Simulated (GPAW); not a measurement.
# Optical response of W

Aim: the dielectric function of W, and the optical constants that follow from it.

Program: GPAW 26.7.0. Level of theory: DFT, PBE, plane-wave PAW (GPAW data sets), scalar-relativistic, RPA, optical limit. Results are calculated unless marked as measured.

## Step 1: Starting point

The structure is cubic, space group Im-3m (No. 229). The conventional cell has a = 3.165 Å, b = 3.165 Å, c = 3.165 Å, α = 90.00°, β = 90.00°, γ = 90.00°. Nearest to W lie 8 W at 2.74 Å.

## Step 2: Ground state

First the ground state: is it a metal or has it a gap?

This step: DFT, PBE, plane-wave PAW (GPAW data sets), scalar-relativistic, ground state (GPAW 26.7.0).

File gs.py:

```python
from ase import Atoms
from ase.dft.bandgap import bandgap
from gpaw import GPAW, PW, FermiDirac

atoms = Atoms(['W'],
              cell=[[-1.582345000000, 1.582345000000, 1.582345000000],
                    [1.582345000000, -1.582345000000, 1.582345000000],
                    [1.582345000000, 1.582345000000, -1.582345000000]],
              scaled_positions=[[0.000000000000, 0.000000000000, 0.000000000000]],
              pbc=[True, True, True])
atoms.calc = GPAW(mode=PW(500), xc='PBE', kpts={'size': (12, 12, 12), 'gamma': True},
                  occupations=FermiDirac(0.05), maxiter=150, txt='gs.txt')
print('energy (eV)', atoms.get_potential_energy())
print('Fermi level (eV)', atoms.calc.get_fermi_level())
print('valence electrons', atoms.calc.get_number_of_electrons())
print('gap (eV)', bandgap(atoms.calc, output=None)[0])
print('direct gap (eV)', bandgap(atoms.calc, direct=True, output=None)[0])
atoms.calc.write('gs.gpw')
```

Command:

```
$ OMP_NUM_THREADS=1 python gs.py
```

Numbers of over 12 decimals in the logs are rounded to 6 here.

Output:

```text
__  _  _
 | _ |_)|_||  |
 |__||  | ||/\| - 26.7.0

Versions:
  Python: 3.12.14
  ASE:    3.29.0
  Numpy:  2.5.5
  Scipy:  1.18.1
  Libxc:  7.0.0

Input parameters:
  mode=PW(ecut=500.0),
  kpts=MonkhorstPack(size=(12, 12, 12), gamma=True),
  maxiter=150,
  occupations=Occupations(name='fermi-dirac', width=0.05, fixmagmom=False),
  xc=XC(name='PBE')

Diagonalizing LCAO Hamiltonian
Converting LCAO to pw mode

       W

Atoms  # Å, Bohr magnetons
|   | symbol |        x |        y |        z |    initial magnetic moments |
| 0 |      W | 0.000000 | 0.000000 | 0.000000 | ( 0.0000,  0.0000,  0.0000) |

Unit cell  # Å
| periodic |         x |         y |         z |  lengths |     angles |
|      yes | -1.582345 |  1.582345 |  1.582345 | 2.740702 | 109.471221 |
|      yes |  1.582345 | -1.582345 |  1.582345 | 2.740702 | 109.471221 |
|      yes |  1.582345 |  1.582345 | -1.582345 | 2.740702 | 109.471221 |

Number of symmetries: 48
Symmetry operations  # r_c * U_cc + t_c -> r_c
|    | kind |            matrix            |
|  0 |  σ   |  1, 1, 1,  0, 0,-1,  0,-1, 0 |
|  1 |  C4  |  1, 1, 1,  0, 0,-1, -1, 0, 0 |
|  2 |  C2  |  1, 1, 1,  0,-1, 0,  0, 0,-1 |
|  3 |  S6  |  1, 1, 1,  0,-1, 0, -1, 0, 0 |
|  4 |  S6  |  1, 1, 1, -1, 0, 0,  0, 0,-1 |
|  5 |  C4  |  1, 1, 1, -1, 0, 0,  0,-1, 0 |
|  6 |  E   |  1, 0, 0,  0, 1, 0,  0, 0, 1 |
|  7 |  σ   |  1, 0, 0,  0, 1, 0, -1,-1,-1 |
|  8 |  σ   |  1, 0, 0,  0, 0, 1,  0, 1, 0 |
|  9 |  C3  |  1, 0, 0,  0, 0, 1, -1,-1,-1 |
| 10 |  C3  |  1, 0, 0, -1,-1,-1,  0, 1, 0 |
| 11 |  σ   |  1, 0, 0, -1,-1,-1,  0, 0, 1 |
| 12 |  σ   |  0, 1, 0,  1, 0, 0,  0, 0, 1 |
| 13 |  C2  |  0, 1, 0,  1, 0, 0, -1,-1,-1 |
| 14 |  C3  |  0, 1, 0,  0, 0, 1,  1, 0, 0 |
| 15 |  S4  |  0, 1, 0,  0, 0, 1, -1,-1,-1 |
| 16 |  S4  |  0, 1, 0, -1,-1,-1,  1, 0, 0 |
| 17 |  C3  |  0, 1, 0, -1,-1,-1,  0, 0, 1 |
| 18 |  C3  |  0, 0, 1,  1, 0, 0,  0, 1, 0 |
| 19 |  S4  |  0, 0, 1,  1, 0, 0, -1,-1,-1 |
| 20 |  σ   |  0, 0, 1,  0, 1, 0,  1, 0, 0 |
| 21 |  C3  |  0, 0, 1,  0, 1, 0, -1,-1,-1 |
| 22 |  C2  |  0, 0, 1, -1,-1,-1,  1, 0, 0 |
| 23 |  S4  |  0, 0, 1, -1,-1,-1,  0, 1, 0 |
| 24 |  C4  |  0, 0,-1,  1, 1, 1,  0,-1, 0 |
| 25 |  σ   |  0, 0,-1,  1, 1, 1, -1, 0, 0 |
| 26 |  S6  |  0, 0,-1,  0,-1, 0,  1, 1, 1 |
| 27 |  C2  |  0, 0,-1,  0,-1, 0, -1, 0, 0 |
| 28 |  C4  |  0, 0,-1, -1, 0, 0,  1, 1, 1 |
| 29 |  S6  |  0, 0,-1, -1, 0, 0,  0,-1, 0 |
| 30 |  S6  |  0,-1, 0,  1, 1, 1,  0, 0,-1 |
| 31 |  C4  |  0,-1, 0,  1, 1, 1, -1, 0, 0 |
| 32 |  C4  |  0,-1, 0,  0, 0,-1,  1, 1, 1 |
| 33 |  S6  |  0,-1, 0,  0, 0,-1, -1, 0, 0 |
| 34 |  σ   |  0,-1, 0, -1, 0, 0,  1, 1, 1 |
| 35 |  C2  |  0,-1, 0, -1, 0, 0,  0, 0,-1 |
| 36 |  C2  | -1, 0, 0,  1, 1, 1,  0, 0,-1 |
| 37 |  S6  | -1, 0, 0,  1, 1, 1,  0,-1, 0 |
| 38 |  S6  | -1, 0, 0,  0, 0,-1,  1, 1, 1 |
| 39 |  C2  | -1, 0, 0,  0, 0,-1,  0,-1, 0 |
| 40 |  C2  | -1, 0, 0,  0,-1, 0,  1, 1, 1 |
| 41 |  i   | -1, 0, 0,  0,-1, 0,  0, 0,-1 |
| 42 |  S4  | -1,-1,-1,  1, 0, 0,  0, 1, 0 |
| 43 |  C3  | -1,-1,-1,  1, 0, 0,  0, 0, 1 |
| 44 |  C3  | -1,-1,-1,  0, 1, 0,  1, 0, 0 |
| 45 |  σ   | -1,-1,-1,  0, 1, 0,  0, 0, 1 |
| 46 |  S4  | -1,-1,-1,  0, 0, 1,  1, 0, 0 |
| 47 |  C2  | -1,-1,-1,  0, 0, 1,  0, 1, 0 |

BZ-sampling:
  Number of BZ points: 1728
  Number of IBZ points: 72

  Monkhorst-Pack size: [12, 12, 12]
  Monkhorst-Pack shift: [0.041667, 0.041667, 0.041667]

K-points  # in reciprocal-cell coordinates
|     |                                coordinates |     weight |
|   0 | ( -0.00000000,  -0.00000000,  -0.00000000) | 0.00057870 |
|   1 | (  0.08333333,  -0.00000000,  -0.00000000) | 0.00694444 |
|   2 | (  0.08333333,   0.08333333,  -0.08333333) | 0.00347222 |
|   3 | (  0.16666667,  -0.00000000,  -0.08333333) | 0.01388889 |
|   4 | (  0.16666667,  -0.00000000,  -0.00000000) | 0.00694444 |
|   5 | (  0.16666667,   0.08333333,  -0.08333333) | 0.01388889 |
|   6 | (  0.16666667,   0.16666667,  -0.16666667) | 0.00347222 |
|   7 | (  0.25000000,  -0.08333333,  -0.08333333) | 0.00462963 |
|   8 | (  0.25000000,  -0.00000000,  -0.08333333) | 0.02777778 |
|   9 | (  0.25000000,  -0.00000000,  -0.00000000) | 0.00694444 |
| ... |                                            |            |
|  71 | (  0.50000000,   0.50000000,   0.50000000) | 0.00057870 |

Plane wave coefficients: 420
Cutoff: 500.0 eV

Spin-components: 1 (collinear spins)
Bands:           13
Projectors:      6
Spin-degeneracy: 2
Datatype:        complex128

Parallelization:
  kpt:    1
  domain: 1
  band:   1

Density:
  Valence electrons: 14.0
  Components: 1
  Grid points: [15 15 15]
  Charge: 0.0  # |e|

Potential:
  Grid points: [15 15 15]

species:
  W:
    name:    Tungsten
    id:
    Z:       74.0
    valence: 14
    core:    60
    charge:  0.0  # [|e|]
    compensation charges:
      type: gauss
      rc: 0.40  # [Å]
      lmax: 2
    cutoffs:
      filter: 2.36  # [Å]
      core: 3.02  # [Å]
    projectors
    | kind |    occ | energy [eV] | rcut [Å] |
    |   5s |  2.000 |     -78.830 |    1.344 |
    |   6s |  2.000 |      -5.697 |    1.344 |
    |   5p |  6.000 |     -43.233 |    1.355 |
    |   6p |  0.000 |      -1.367 |    1.355 |
    |   5d |  4.000 |      -4.494 |    1.228 |
    |    d |        |      22.717 |    1.228 |

    Using partial waves for W as LCAO basis

Reference energy: -438771.671655  # eV

eigensolver:
  PPCG
  Converge bands: occupied
  niter=2

density mixing:
  MSR1-Mixer
  Pratt-step length: 0.05
  Maximum mixing coefficient: 0.75
  Old densities: 10
  SVD Regularization: 0.005
  Good broyden scale: 1.0
  Trust region scale: 1.0
  Backstep threshold: 4.0
  History deletion threshold: 6.0
  Fourier metric: weight=20.0, sigma=0.015

occupation numbers:
  Fermi-Dirac:
    width: 0.0500  # eV

poisson solver:
  ecut: 4000.0  # eV

xc functional:
  name: PBE with 2 nearest neighbor stencil

convergence criteria:
- Maximum [total energy] change in last 3 cyles: 0.0005 eV / valence electron
- Maximum integral of absolute [dens]ity change: 0.0001 electrons / valence electron
- Maximum integral of absolute [eigenst]ate change: 4e-08 eV^2 / valence electron
maximum number of iterations: 150

SCF iterations
|iter     |      energy | eigst |  dens |
|iter:   1||  -11.802844 | -0.10 |       |
|iter:   2||  -11.764824 | -2.95 | -1.22 |
|iter:   3||  -11.571580 | -1.80 | -1.25 |
|iter:   4||  -11.574661 | -3.56 | -1.95 |
|iter:   5||  -11.575752c| -4.61 | -2.31 |
|iter:   6||  -11.575750c| -6.47 | -3.81 |
|iter:   7||  -11.575751c| -8.03c| -4.22c|

Converged in 7 steps
SCF loop duration: 4.336 s (0.619 s/step)
Energy contributions relative to reference atoms: (reference = -438771.671655)

Energy contributions:
  Kinetic:           7.943803
  Coulomb:          -9.524199
  Zero:             -0.005693
  External:          0.000000
  Xc:               -9.987278
  Entropy:          -0.004768
  Spinorbit:         0.000000
  ----------------------------
  Free energy:     -11.578135
  Extrapolated:    -11.575751

dipole moment: (-5.904271, -5.904271, -5.904271)  # |e|*Ang

Fermi level: 14.540
Eigenvalues  # (at kpt = [-0.000, -0.000, -0.000])
| band index |      eig [eV] | occ [0-2] |
|          0 |       -59.346 |     2.000 |
|          1 |       -23.174 |     2.000 |
|          2 |       -23.174 |     2.000 |
|          3 |       -23.174 |     2.000 |
|          4 |         5.046 |     2.000 |
|          5 |        13.402 |     2.000 |
|          6 |        13.402 |     2.000 |
|          7 |        13.402 |     2.000 |
|          8 |        16.871 |     0.000 |
|          9 |        16.871 |     0.000 |
|         10 |        29.418 |     0.000 |
|         11 |        41.422 |     0.000 |
|         12 |        41.422 |     0.000 |

No gap
No difference between direct/indirect transitions

--- standard output ---
energy (eV) -11.575751
Fermi level (eV) 14.539875
valence electrons 14.0
gap (eV) 0.0
direct gap (eV) 0.0
```

Elapsed: 6 s, on 1 thread of Arm Neoverse V2, shared host; peak memory 0.13 GiB.

This step gave:

```
energy       : -11.58 eV
Fermi energy : 14.54 eV
electrons    : 14
```

There are states at the Fermi level within the smearing, so the occupations stay smeared and the carriers get a Drude term.

## Step 3: Bands for the response

At the fixed density, many empty bands are solved on the mesh of the response, since the spectrum sums over them.

This step: DFT, PBE, plane-wave PAW (GPAW data sets), scalar-relativistic, bands at fixed density (GPAW 26.7.0).

File nscf.py:

```python
from ase.dft.bandgap import bandgap
from gpaw import GPAW, FermiDirac

calc = GPAW('gs.gpw').fixed_density(kpts={'size': (21, 21, 21), 'gamma': True}, nbands=30, convergence={'bands': 24},
                                    occupations=FermiDirac(0.05), txt='nscf.txt')
print('gap (eV)', bandgap(calc, output=None)[0])
print('direct gap (eV)', bandgap(calc, direct=True, output=None)[0])
print('top band over the Fermi level (eV)', min(calc.get_eigenvalues(kpt=k)[23] for k in range(len(calc.get_ibz_k_points()))) - calc.get_fermi_level())
calc.write('full.gpw', mode='all')
```

Command:

```
$ OMP_NUM_THREADS=1 python nscf.py
```

Output:

```text
Diagonalizing LCAO Hamiltonian
Converting LCAO to pw mode
convergence criteria:
- Maximum integral of absolute [eigenst]ate change: 4e-08 eV^2 / valence electron
maximum number of iterations: 150

SCF iterations
|iter     |      energy | eigst |  dens |
|iter:   1||             | +3.22 |       |
|iter:   2||             | +1.12 |       |
|iter:   3||             | -1.52 |       |
|iter:   4||             | -3.28 |       |
|iter:   5||             | -5.42 |       |
|iter:   6||             | -6.79 |       |
|iter:   7||             | -7.89c|       |
SCF steps: 7
  __  _  _
 | _ |_)|_||  |
 |__||  | ||/\| - 26.7.0

Versions:
  Python: 3.12.14
  ASE:    3.29.0
  Numpy:  2.5.5
  Scipy:  1.18.1
  Libxc:  7.0.0

Input parameters:
  mode=PW(ecut=500.0),
  convergence={'bands': 24},
  gpts=array([15, 15, 15]),
  kpts=MonkhorstPack(size=(21, 21, 21), gamma=True),
  maxiter=150,
  nbands=30,
  occupations=Occupations(name='fermi-dirac', width=0.05, fixmagmom=False),
  parallel={},
  xc=XC(name='PBE')

--- standard output ---
gap (eV) 0.0
direct gap (eV) 0.0
top band over the Fermi level (eV) 44.113173
```

The job ended after 39 s (1 thread; peak memory 0.21 GiB).

## Step 4: Dielectric function, RPA

Transitions between filled and empty bands, summed over the zone, give the optical response, so mesh, band count and broadening shape it.

The induced potential is part of this response.

This step: DFT, PBE, plane-wave PAW (GPAW data sets), scalar-relativistic, RPA, optical limit (GPAW 26.7.0).

File df.py:

```python
from gpaw.response.df import DielectricFunction

df = DielectricFunction('full.gpw', frequencies={'type': 'nonlinear', 'domega0': 0.03, 'omega2': 8},
                        ecut=60,
                        eta=0.2,
                        nbands=24,
                        rate=0.05,
                        txt='df.txt')
for direction in ['x']:
    df.get_dielectric_function(xc='RPA', direction=direction, filename=f'df_{direction}.csv')
```

Command:

```
$ OMP_NUM_THREADS=1 python df.py
```

Output:

```text
Using integrator: PointIntegrator
NonLinearFrequencyDescriptor(from 0.000 to 130.873 eV, 562 points)
Nonperiodic BCs:  [False False False]
Using integrator: PointIntegrator
NonLinearFrequencyDescriptor(from 0.000 to 130.873 eV, 562 points)
Nonperiodic BCs:  [False False False]
Using integrator: PointIntegrator

Calculating chi0 body with:
    Ground state adapter containing:
    Number of spins: 1
    Number of kpoints: 9261
    Number of irreducible kpoints: 286
    Number of completely occupied states: 6
    Number of partially occupied states: 9

    Linear response parametrization:
    q_c: [0.0, 0.0, 0.0]
    Number of frequency points: 562
    Planewave cutoff: 60.0
    Number of bands: 24
    Number of planewaves: 13
    Broadening (eta): 0.2

Integrating chi0 body.

Symmetries of q_c:
    Direct symmetries (Uq -> q): 48
    Indirect symmetries (TUq -> q): 0
In total 48 allowed symmetries.

286 groups of equivalent kpoints. 96.911781% reduction.

Integral kind: spectral function

Calculating chi0 optical extensions with:
    Ground state adapter containing:
    Number of spins: 1
    Number of kpoints: 9261
    Number of irreducible kpoints: 286
    Number of completely occupied states: 6
    Number of partially occupied states: 9

    Linear response parametrization:
    Number of frequency points: 562
    Planewave cutoff: 60.0
    Number of bands: 24
    Number of planewaves: 13
    Broadening (eta): 0.2
Integrating chi0 head and wings.

Symmetries of q_c:
    Direct symmetries (Uq -> q): 48
    Indirect symmetries (TUq -> q): 0
In total 48 allowed symmetries.

286 groups of equivalent kpoints. 96.911781% reduction.

Integral kind: spectral function wings

Calculating drude chi0 with:
    Number of frequency points:562
    Plasma frequency decay rate: 0.05 eV

    Ground state adapter containing:
    Number of spins: 1
    Number of kpoints: 9261
    Number of irreducible kpoints: 286
    Number of completely occupied states: 6
    Number of partially occupied states: 9

Symmetries of q_c:
    Direct symmetries (Uq -> q): 48
    Indirect symmetries (TUq -> q): 0
In total 48 allowed symmetries.

286 groups of equivalent kpoints. 96.911781% reduction.

Integral kind: intraband
Plasma frequency:
[[5.22+0.j 0.  -0.j 0.  -0.j]
 [0.  -0.j 5.22+0.j 0.  -0.j]
 [0.  -0.j 0.  -0.j 5.22+0.j]]
```

It took 10 s on 1 thread; peak memory 0.19 GiB.

Read-outs, printed or worked out from the files:

| Quantity | Value |
| --- | --- |
| centre of weight of the strongest loss peak in the window | 24.20 eV |

Some rows of df_x.csv (energy; Re and Im without local fields; Re and Im with them):

```text
0.000000, 10944.080916, 0.000000, 10944.044780, 0.000000
0.619237, -38.738392, 18.846254, -38.774183, 18.838209
1.279498, 7.551532, 15.217275, 7.533306, 15.207712
1.984998, 7.233255, 20.877203, 7.225278, 20.873435
2.740552, 7.608593, 18.214645, 7.599014, 18.219796
3.551683, 6.445667, 16.178458, 6.456194, 16.184494
4.424758, 4.717962, 15.875096, 4.752079, 15.911650
5.367152, -5.401763, 20.162267, -5.399643, 20.366726
6.387465, -7.308054, 8.299168, -7.421315, 8.369782
7.495775, -4.158721, 4.186267, -4.255207, 4.223995
8.703980, -1.746382, 3.442583, -1.827043, 3.471486
10.026223, -0.699762, 3.737744, -0.746384, 3.795961
11.479449, -1.457739, 3.523881, -1.562749, 3.634358
13.084136, -1.390808, 2.156001, -1.585378, 2.224980
14.865263, -0.563519, 1.653630, -0.835880, 1.681801
16.853625, -0.721687, 2.117077, -0.824688, 1.876486
19.087623, -0.985062, 1.188537, -0.996808, 1.103099
21.615770, -0.184110, 0.436511, -0.264319, 0.398546
24.500258, 0.166799, 0.194849, 0.063819, 0.168424
27.822136, 0.522948, 0.164816, 0.405990, 0.105380
31.689054, 0.867605, 0.126134, 0.688616, 0.075569
```

(Part 1 of 2 ends here.)

[Machine, clock and banner lines and Python warnings are left out of the logs.]

[Logs are printed without paths, hosts, clocks, repeated set-up lines and the standing remarks that a program may print on its own settings, such as how far it seeks lower states.]

[Hosts, paths, dates, database ids (printed as entryN), source tags and the programs' standing remarks are cut or masked in the printed files.]
